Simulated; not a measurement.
## Optical response of a layer of Te2Rh (model structure)

Wanted: the polarisability per area and the absorbance of a Te2Rh (model structure) sheet. The structure is a model built here, which may or may not match a known phase.

Program: an electronic-structure code. Level of theory: DFT, PBE, plane-wave PAW, default files, scalar-relativistic, independent-particle optical response without local fields. Results are calculated unless marked as measured.

### 1. The structure

The cell holds 3 atoms: 2 Te and 1 Rh. Cell: a = 3.892 Å, b = 3.892 Å, c = 29.288 Å, α = 90.0°, β = 90.0°, γ = 120.0°. All Co replaced by Rh in a single layer of CoTe2. Vacuum lies along c. The height across the vacuum is the one that the program set for its solve, not the one typed.

### 2. Relaxation

Spectra hang on bond lengths, so the cell is first brought to its minimum.

This step: DFT, PBE, plane-wave PAW, default files, scalar-relativistic, relaxation.

Input file input.yaml:

```yaml
crystal:
  lattice:
    - [3.89195363, 0.0, 0.0]
    - [-1.94597681, 3.37053071, 0.0]
    - [0.0, 0.0, 18.64931813]
  atoms:
    - { symbol: Te, position: [0.0, 0.0, 0.57357424] }
    - { symbol: Te, position: [0.66666667, 0.33333333, 0.42642576] }
    - { symbol: Rh, position: [0.33333333, 0.66666667, 0.5] }
  periodic: [true, true, false]
kpoints:
  mp_grid: { grid: [8, 8, 1] }
scf:
  occupations: { method: fermi_dirac, width: 0.05 }
hamiltonian:
  xc: pbe
  pseudopotentials: { kind: paw }
output:
  forces: true
  stress: true
relax:
  f_tol: 0.02
  max_steps: 50
  cell: {}
```

Command:

```console
dft run input.yaml --threads 4 --pin off --max-ram 8192MiB --backend cpu --events-out ev --progress --plain --runs-dir out
```

Numbers of over 12 decimals in the logs are rounded to 6 here.

The program printed:

```text
Warning: crystal.periodic: the lattice vector that does not repeat stood 0.000° off the slab's normal, 18.649 Å along it as the deck builds it. The run solves the slab on a vector along the normal, 29.288 Å long, with every atom where it was (on the deck's vector they left 15.91 Å outside them, and the widest stretch free of ions among them is 1.37 Å). A fractional position that the run reports is one of the run's ce [...]
crystal.periodic: the lattice vector that does not repeat stood 0.000° off the slab's normal, 18.649 Å along it as the deck builds it. The run solves the slab on a vector along the normal, 29.288 Å long, with every atom where it was (on the deck's vector they left 15.91 Å outside them, and the widest stretch free of ions among them is 1.37 Å). A fractional position that the run reports is one of the run's cell, which [...]
Engine: dft, x86_64-unknown-linux-gnu
Pseudopotentials: kind: paw
Pseudopotential: Te, paw, valence charge 16, recommended cutoff 420 eV (normal), Te.paw
Pseudopotential: Rh, paw, valence charge 17, recommended cutoff 420 eV (normal), Rh.paw
Functional definition: PBE
  parameter kappa = 0.804
  parameter beta = 0.066725
  exchange = pbe_x(kappa = kappa, mu = beta*pi^2/3)
  correlation = pbe_c(beta = beta)
Crystal: 3 atoms, lattice volume = 384.204 Å³
Basis set: ecut = 420 eV, 7585 PW (Γ), exchange–correlation on 54×54×400 points (8 copies of the dense FFT grid, shifted against one another)
Bands: 30, of which v1, the nominal top of the filled ones, is band 25 counted from 1 (24 counted from 0)
Symmetry: 12 space group operations
Space group: P-3m1 (ITA 164), of the structure as read, at distance tolerance 7.3e-5 Å
k-points: 10 of 64
Non-local potential: Te, projectors of the file, l = 0: 2, l = 1: 2, l = 2: 2, l = 3: 2
Non-local potential: Rh, projectors of the file, l = 0: 3, l = 1: 2, l = 2: 2, l = 3: 1
PAW form: soft (Blöchl's): semilocal exchange-correlation on the pseudo side does not see the compensation charge
PAW one-centre angular grid: Te, 590 points (default); XC on 64 Gauss nodes
PAW one-centre angular grid: Rh, 590 points (default); XC on 64 Gauss nodes
Initial density: superposition of atomic densities (neutral atoms: chi_scale 0, normalization atom), corrected by the library's trained network
Initial wavefunctions: pseudopotential atomic-orbital guess
Functional: x = pbe(κ = 0.804, μ = 0.219515), c = pbe(β = 0.066725)
SCF iter   1: F=—  HF=-20363.589977 eV  |F-HF|=—  |Δ(HF+E_count)|=         —  Δρ=2.68e-3  dr2=2.87e-2  ethr=1.77e-3  ⟨swp⟩=15.4  Hψ=2154  notcnv=0
preconditioner: auto → LDOS  [metal: Δε(μ)=0.049 eV  Ē_g=8.067 eV  σ=0.050 eV  W_gap=0.24  n_scr=48 (ndim 8)  ℏωp=8.7 eV  f_vac=0.769  D(μ)=4.56/eV (n_scr^D=12)  β→1.0]
SCF iter   2: F=—  HF=-20363.583699 eV  |F-HF|=—  |Δ(HF+E_count)|=   6.28e-3  Δρ=1.71e-3  dr2=8.45e-3  ethr=5.85e-5  ⟨swp⟩=4.3  Hψ=811  notcnv=0  defer=9
SCF iter   3: F=—  HF=-20363.582517 eV  |F-HF|=—  |Δ(HF+E_count)|=   1.18e-3  Δρ=5.96e-4  dr2=1.86e-3  ethr=1.72e-5  ⟨swp⟩=3.0  Hψ=648  notcnv=0  defer=9
SCF iter   4: F=—  HF=-20363.582253 eV  |F-HF|=—  |Δ(HF+E_count)|=   2.64e-4  Δρ=2.24e-4  dr2=3.21e-4  ethr=3.79e-6  ⟨swp⟩=3.8  Hψ=658  notcnv=0  defer=9
SCF iter   5: F=—  HF=-20363.582270 eV  |F-HF|=—  |Δ(HF+E_count)|=   1.66e-5  Δρ=8.95e-5  dr2=3.05e-5  ethr=6.56e-7  ⟨swp⟩=3.2  Hψ=608  notcnv=0  defer=9
SCF iter   6: F=—  HF=-20363.582231 eV  |F-HF|=—  |Δ(HF+E_count)|=   3.84e-5  Δρ=1.92e-5  dr2=1.43e-6  ethr=6.23e-8  ⟨swp⟩=3.1  Hψ=570  notcnv=0  defer=9
SCF iter   7: F=-20363.582234 eV  HF=-20363.582234 eV  |F-HF|=1.62e-7  |Δ(HF+E_count)|=   2.72e-6  Δρ=3.51e-6  dr2=3.09e-8  ethr=2.04e-10  ⟨swp⟩=5.8  Hψ=1683  notcnv=0
SCF 1 converged in 7 iterations: F = -20363.582234 eV  dr2 = 3.09e-8
  greatest PAW one-centre occupation: 1.000 electrons in one spin orbital (limit 2), on the Rh atom at site 2 (counted from 0), in its partial waves of l = 0
relax step   1: F+E_penalty+E_count = -20363.58223428 eV  Δ(F+E_penalty+E_count) = +0.000e0 eV  max|allowed force component| = 5.267e-1 eV/Å  Δτ_max = 0.0000 Å  P = +1.635 N/m  Ω = 384.204 Å³  fix = [c, alpha, beta]  reactions: c +0.000 N/m  (7 SCF iters, dr2 threshold 1.00e-7 eV, accepted)
Crystal: 3 atoms, lattice volume = 384.148 Å³
Initial density: handed on by an earlier stage of this run
Initial wavefunctions: those handed on with the density
iter 1 solved again at ethr=1.67e-4 eV; its pass at ethr=3.10e-3 eV (dr2=8.17e-2 eV) is discarded
SCF iter   1: F=—  HF=-20363.585010 eV  |F-HF|=—  |Δ(HF+E_count)|=         —  Δρ=4.46e-3  dr2=7.39e-2  ethr=1.67e-4  ⟨swp⟩=2.2  Hψ=1939  notcnv=0
preconditioner: auto → LDOS  [insulator: Δε(μ)=0.248 eV  Ē_g=7.671 eV  σ=0.050 eV  W_gap=0.65  n_scr=48 (ndim 8)  ℏωp=8.7 eV  f_vac=0.756  D(μ)=2.76/eV (n_scr^D=10)  ε∞_Penn≈2.3  β→1.0]
SCF iter   2: F=—  HF=-20363.578355 eV  |F-HF|=—  |Δ(HF+E_count)|=   6.66e-3  Δρ=1.78e-3  dr2=1.13e-2  ethr=1.51e-4  ⟨swp⟩=4.3  Hψ=690  notcnv=0
SCF iter   3: F=—  HF=-20363.578616 eV  |F-HF|=—  |Δ(HF+E_count)|=   2.61e-4  Δρ=9.47e-4  dr2=3.56e-3  ethr=2.30e-5  ⟨swp⟩=3.0  Hψ=697  notcnv=0
SCF iter   4: F=—  HF=-20363.578127 eV  |F-HF|=—  |Δ(HF+E_count)|=   4.90e-4  Δρ=3.32e-4  dr2=4.75e-4  ethr=7.27e-6  ⟨swp⟩=3.5  Hψ=677  notcnv=0
SCF iter   5: F=—  HF=-20363.578127 eV  |F-HF|=—  |Δ(HF+E_count)|=   2.61e-7  Δρ=9.15e-5  dr2=3.49e-5  ethr=9.69e-7  ⟨swp⟩=2.5  Hψ=506  notcnv=0
SCF iter   6: F=—  HF=-20363.578088 eV  |F-HF|=—  |Δ(HF+E_count)|=   3.89e-5  Δρ=2.43e-5  dr2=2.90e-6  ethr=7.13e-8  ⟨swp⟩=3.0  Hψ=631  notcnv=0
SCF iter   7: F=-20363.578090 eV  HF=-20363.578090 eV  |F-HF|=1.48e-7  |Δ(HF+E_count)|=   1.68e-6  Δρ=4.52e-6  dr2=6.55e-8  ethr=6.12e-10  ⟨swp⟩=5.7  Hψ=1623  notcnv=0
SCF 2 converged in 7 iterations: F = -20363.578090 eV  dr2 = 6.55e-8
relax step   2: F+E_penalty+E_count = -20363.57808972 eV  Δ(F+E_penalty+E_count) = +4.145e-3 eV  max|allowed force component| = 6.185e-1 eV/Å  Δτ_max = 0.1603 Å  P = -3.049 N/m  Ω = 384.148 Å³  energy of the carried Pulay correction = +3.212e-6 eV  fix = [c, alpha, beta]  (7 SCF iters, dr2 threshold 3.00e-7 eV, rejected (line search))
Crystal: 3 atoms, lattice volume = 381.856 Å³
Basis set: ecut = 420 eV, 7561 PW (Γ), exchange–correlation on 54×54×400 points (8 copies of the dense FFT grid, shifted against one another)
iter 1 solved again at ethr=2.34e-5 eV; its pass at ethr=3.10e-3 eV (dr2=1.15e-2 eV) is discarded
SCF iter   1: F=—  HF=-20363.632949 eV  |F-HF|=—  |Δ(HF+E_count)|=         —  Δρ=2.12e-3  dr2=1.11e-2  ethr=2.34e-5  ⟨swp⟩=3.4  Hψ=2078  notcnv=0
preconditioner: auto → LDOS  [insulator: Δε(μ)=0.182 eV  Ē_g=7.951 eV  σ=0.050 eV  W_gap=0.58  n_scr=48 (ndim 8)  ℏωp=8.7 eV  f_vac=0.762  D(μ)=2.99/eV (n_scr^D=10)  ε∞_Penn≈2.2  β→1.0]
SCF iter   2: F=—  HF=-20363.632276 eV  |F-HF|=—  |Δ(HF+E_count)|=   6.73e-4  Δρ=9.00e-4  dr2=3.66e-3  ethr=2.26e-5  ⟨swp⟩=3.2  Hψ=610  notcnv=0  defer=1
SCF iter   3: F=—  HF=-20363.631661 eV  |F-HF|=—  |Δ(HF+E_count)|=   6.15e-4  Δρ=3.76e-4  dr2=5.99e-4  ethr=7.46e-6  ⟨swp⟩=3.0  Hψ=687  notcnv=0  defer=1
SCF iter   4: F=—  HF=-20363.631558 eV  |F-HF|=—  |Δ(HF+E_count)|=   1.03e-4  Δρ=9.89e-5  dr2=3.45e-5  ethr=1.22e-6  ⟨swp⟩=3.2  Hψ=608  notcnv=0  defer=1
SCF iter   5: F=—  HF=-20363.631588 eV  |F-HF|=—  |Δ(HF+E_count)|=   2.99e-5  Δρ=2.77e-5  dr2=2.89e-6  ethr=7.03e-8  ⟨swp⟩=3.0  Hψ=572  notcnv=0  defer=1
SCF iter   6: F=—  HF=-20363.631555 eV  |F-HF|=—  |Δ(HF+E_count)|=   3.34e-5  Δρ=5.49e-6  dr2=1.34e-7  ethr=5.90e-9  ⟨swp⟩=3.6  Hψ=635  notcnv=0  defer=1
SCF iter   7: F=—  HF=-20363.631555 eV  |F-HF|=—  |Δ(HF+E_count)|=   6.50e-7  Δρ=9.67e-7  dr2=2.73e-9  ethr=2.74e-10  ⟨swp⟩=3.1  Hψ=633  notcnv=0  defer=1
SCF iter   8: F=—  HF=-20363.631555 eV  |F-HF|=—  |Δ(HF+E_count)|=   3.89e-8  Δρ=2.46e-7  dr2=3.13e-10  ethr=5.58e-12  ⟨swp⟩=3.3  Hψ=709  notcnv=0  defer=1
SCF iter   9: F=—  HF=-20363.631555 eV  |F-HF|=—  |Δ(HF+E_count)|=   5.80e-9  Δρ=5.06e-8  dr2=2.79e-11  ethr=1.00e-12  ⟨swp⟩=3.1  Hψ=488  notcnv=0  defer=1
SCF iter  10: F=-20363.631555 eV  HF=-20363.631555 eV  |F-HF|=4.37e-11  |Δ(HF+E_count)|=  8.08e-10  Δρ=1.48e-8  dr2=1.30e-12  ethr=1.00e-12  ⟨swp⟩=8.8  Hψ=1661  notcnv=0
SCF 3 converged in 10 iterations: F = -20363.631555 eV  dr2 = 1.30e-12
relax step   3: F+E_penalty+E_count = -20363.63155547 eV  Δ(F+E_penalty+E_count) = -4.932e-2 eV  max|allowed force component| = 8.936e-2 eV/Å  Δτ_max = 0.0784 Å  P = -0.715 N/m  Ω = 381.856 Å³  energy of the carried Pulay correction = +1.342e-4 eV  fix = [c, alpha, beta]  reactions: c -0.000 N/m  (10 SCF iters, accepted)
[...]
relax step   4: F+E_penalty+E_count = -20363.63797898 eV  Δ(F+E_penalty+E_count) = -6.424e-3 eV  max|allowed force component| = 3.596e-1 eV/Å  Δτ_max = 0.0977 Å  P = -1.277 N/m  Ω = 368.217 Å³  energy of the carried Pulay correction = +9.306e-4 eV  fix = [c, alpha, beta]  reactions: c -0.000 N/m  (6 SCF iters, dr2 threshold 3.00e-7 eV, accepted)
[...]
relax step   5: F+E_penalty+E_count = -20363.65323998 eV  Δ(F+E_penalty+E_count) = -1.526e-2 eV  max|allowed force component| = 2.550e-2 eV/Å  Δτ_max = 0.0328 Å  P = -0.178 N/m  Ω = 366.702 Å³  energy of the carried Pulay correction = +1.021e-3 eV  fix = [c, alpha, beta]  reactions: c -0.000 N/m  (5 SCF iters, dr2 threshold 3.00e-7 eV, accepted)
[...]
relax step   6: F+E_penalty+E_count = -20363.65342230 eV  Δ(F+E_penalty+E_count) = -1.823e-4 eV  max|allowed force component| = 1.394e-5 eV/Å  Δτ_max = 0.0012 Å  P = -0.066 N/m  Ω = 366.231 Å³  energy of the carried Pulay correction = +1.049e-3 eV  fix = [c, alpha, beta]  reactions: c -0.000 N/m  (4 SCF iters, dr2 threshold 4.88e-8 eV, accepted)
[...]
relax step   7: F+E_penalty+E_count = -20363.65352836 eV  Δ(F+E_penalty+E_count) = -1.061e-4 eV  max|allowed force component| = 5.992e-4 eV/Å  Δτ_max = 0.0024 Å  P = -0.006 N/m  Ω = 365.467 Å³  energy of the carried Pulay correction = +1.095e-3 eV  fix = [c, alpha, beta]  reactions: c -0.000 N/m  (5 SCF iters, dr2 threshold 6.70e-9 eV, accepted)
Initial wavefunctions: pseudopotential atomic-orbital guess (no wavefunctions were taken with the density)
iter 1 solved again at ethr=9.78e-7 eV; its pass at ethr=3.10e-3 eV (dr2=4.79e-4 eV) is discarded
SCF iter   1: F=—  HF=-20363.652490 eV  |F-HF|=—  |Δ(HF+E_count)|=         —  Δρ=4.28e-5  dr2=1.03e-6  ethr=9.78e-7  ⟨swp⟩=5.5  Hψ=3244  notcnv=0
eigensolver tolerance schedule: the retry pair's looser diagonalisation over-reported the residual by 463.86 of it (diagonalisation noise at 0.17 of the residual, at the tolerance the schedule requests for it); recorded, not acted on — ethr = c·dr2/N_el stays at c = 1.0e-1
SCF iter   2: F=—  HF=-20363.652442 eV  |F-HF|=—  |Δ(HF+E_count)|=   4.85e-5  Δρ=1.28e-5  dr2=2.88e-7  ethr=2.10e-9  ⟨swp⟩=4.2  Hψ=764  notcnv=0
SCF iter   3: F=—  HF=-20363.652442 eV  |F-HF|=—  |Δ(HF+E_count)|=   9.97e-8  Δρ=2.81e-6  dr2=2.40e-8  ethr=5.87e-10  ⟨swp⟩=2.9  Hψ=641  notcnv=0
SCF iter   4: F=—  HF=-20363.652442 eV  |F-HF|=—  |Δ(HF+E_count)|=   5.99e-9  Δρ=5.36e-7  dr2=1.06e-9  ethr=4.90e-11  ⟨swp⟩=3.1  Hψ=670  notcnv=0
SCF iter   5: F=—  HF=-20363.652442 eV  |F-HF|=—  |Δ(HF+E_count)|=   4.71e-9  Δρ=1.49e-7  dr2=6.63e-11  ethr=2.17e-12  ⟨swp⟩=3.4  Hψ=652  notcnv=0
SCF iter   6: F=-20363.652442 eV  HF=-20363.652442 eV  |F-HF|=1.00e-9  |Δ(HF+E_count)|=   2.79e-9  Δρ=3.91e-8  dr2=6.66e-12  ethr=1.00e-12  ⟨swp⟩=10.0  Hψ=1838  notcnv=0
SCF 8 converged in 6 iterations: F = -20363.652442 eV  dr2 = 6.66e-12
relax step   8: F+E_penalty+E_count = -20363.65244163 eV  Δ(F+E_penalty+E_count) = +1.087e-3 eV  max|allowed force component| = 7.265e-4 eV/Å  Δτ_max = 0.0000 Å  P = -0.006 N/m  Ω = 365.467 Å³  fix = [c, alpha, beta]  reactions: c -0.000 N/m  stress off target by 6.21e-3 N/m on what of the cell is left free  SCF on the basis re-selected at this cell (its energy is not comparable with the rows above)  (6 SCF iters)
basis re-selected at this cell: Δ(F+E_penalty+E_count) = +1.087e-3 eV, ΔP = +0.000 N/m vs the last step (what re-selecting the basis moved, of the pressure what is left beyond the Pulay correction that the steps carried, after the strain that the cell walked since its last selection, with what the two solves' SCF thresholds leave and, on support functions, any second-order correction that the steps lacked; it is no m [...]
SCF converged after 6 iterations
Free energy (F): -20363.652442 eV
Harris-Foulkes:  -20363.652442 eV  (|F-HF|=1.00e-9)
Internal energy: -20363.632943 eV  (E = F + TS)
E sigma→0 (E₀):  -20363.642692 eV
Entropy (-TS):   -0.019498 eV (-6.499 meV/atom)
Fermi energy:    -5.007827 eV
--- Per-component energies (eV) ---
  E_band       = -1497.803397
  E_kinetic    = 935.943315
  E_local      = -105471.569682  (includes V_loc(G=0)·N_el)
  E_nonlocal   = -264.270448
  E_hartree    = 52411.061337
  E_xc         = -470.007454
  E_vxc        = -486.181761  (∫ρ·V_xc dr)
  E_paw        = -12913.368782  (= ΣΔE_a)
  E_vpaw       = -1033.847586  (= ΣTr[D̂ρ^β])
  E_aug_tail   = 0.000563  (compensation charges beyond the density's cutoff)
  E_ewald      = 45408.578208
  E_smearing   = -0.019498  (= −TS)
  E_closure    = 0.000000  (closes the sum)
  Σ components = -20363.652442   (vs F -20363.652442, Δ=0.00e0)
--- Forces (eV/Å), atoms counted from 1 ---
  atom   1  Te    -0.00000000    -0.00000000     0.00072650
  atom   2  Te     0.00000000     0.00000000    -0.00072650
  atom   3  Rh     0.00000000    -0.00000000     0.00000000
  max |Σ_I F_I| component: 1.16e-18 eV/Å
--- 2D stress c σ (N/m, compression-positive) ---
       -0.006211       0.000000      -0.000000
        0.000000      -0.006211       0.000000
       -0.000000       0.000000      -0.000000
  P = ½ c Tr σ = -0.0062 N/m
--- Relaxed structure (7 steps of the walk, 6 accepted, 1 SCFs on fresh bases) ---
  F+E_penalty+E_count = -20363.65244163 eV   max|allowed force component| = 7.265e-4 eV/Å   (the final SCF, on the basis selected at the relaxed cell)
  cell:  # Å, volume = 365.4667 Å³
    - [3.795862, -2.8154784189247437e-9, 0]
    - [-1.897931, 3.287313, 0]
    - [0, 0, 29.288438]
  atoms:
    - { symbol: Te, position: [-1.3730629071596547e-18, -1.3730629071596567e-18, 0.370152] }
    - { symbol: Te, position: [0.666667, 0.333333, 0.266595] }
    - { symbol: Rh, position: [0.333333, 0.666667, 0.318373] }
```

Elapsed: 9.9 s, on 4 threads of Intel Xeon Platinum 8488C (Sapphire Rapids), shared host; peak memory 0.79 GiB.

With the open boundary the program solves in a cell lengthened to 29.3 Å along the normal; volumes below are of that cell.

The steps of the relaxation:

```
step  energy less that of the first step (eV)  largest force component (eV/Å)  volume (Å³)
   1                                   0.0000                          0.5267       384.20
   2                                   0.0041                          0.6185       384.15
   3                                  -0.0493                          0.0894       381.86
   4                                  -0.0557                          0.3596       368.22
   5                                  -0.0710                          0.0255       366.70
   6                                  -0.0712                          0.0000       366.23
   7                                  -0.0713                          0.0006       365.47
  8*                                  -0.0702                          0.0007       365.47
```

Relaxation steps marked * repeat the geometry before them on a plane-wave basis chosen anew for their cell, so energy and pressure can jump there. Relaxation step 2 was tried and not accepted.

The run keeps the 12 symmetry operations that it works with, so distortions that break them were not tested.

```
cell as run  before  after  change
      a (Å)   3.892  3.796  -2.5 %
      b (Å)   3.892  3.796  -2.5 %
```

The atoms that moved most (Å, along periodic axes as changes of fractional coordinates times the final cell, across vacuum about the mean position):

```
atom     dx     dy      dz  length
 Te1  0.000  0.000   0.144   0.144
 Te2  0.000  0.000  -0.144   0.144
```

The relaxed structure:

```xyz
3
Lattice="3.7959 0.0000 0.0000 -1.8979 3.2873 0.0000 0.0000 0.0000 29.2884" Properties=species:S:1:pos:R:3
Te    0.0000    0.0000   10.8412
Te    1.8979    1.0958    7.8081
Rh    0.0000    2.1915    9.3247
```

The relaxation ends with a largest force component of 7.3e-4 eV/Å.

(Continued in part 2 of 2.)

[Logs are printed without paths, hosts, clocks, repeated set-up lines and the standing remarks that a program may print on its own settings, such as how far it seeks lower states.]

[Hosts, paths, dates, database ids (printed as entryN), source tags and the programs' standing remarks are cut or masked in the printed files.]
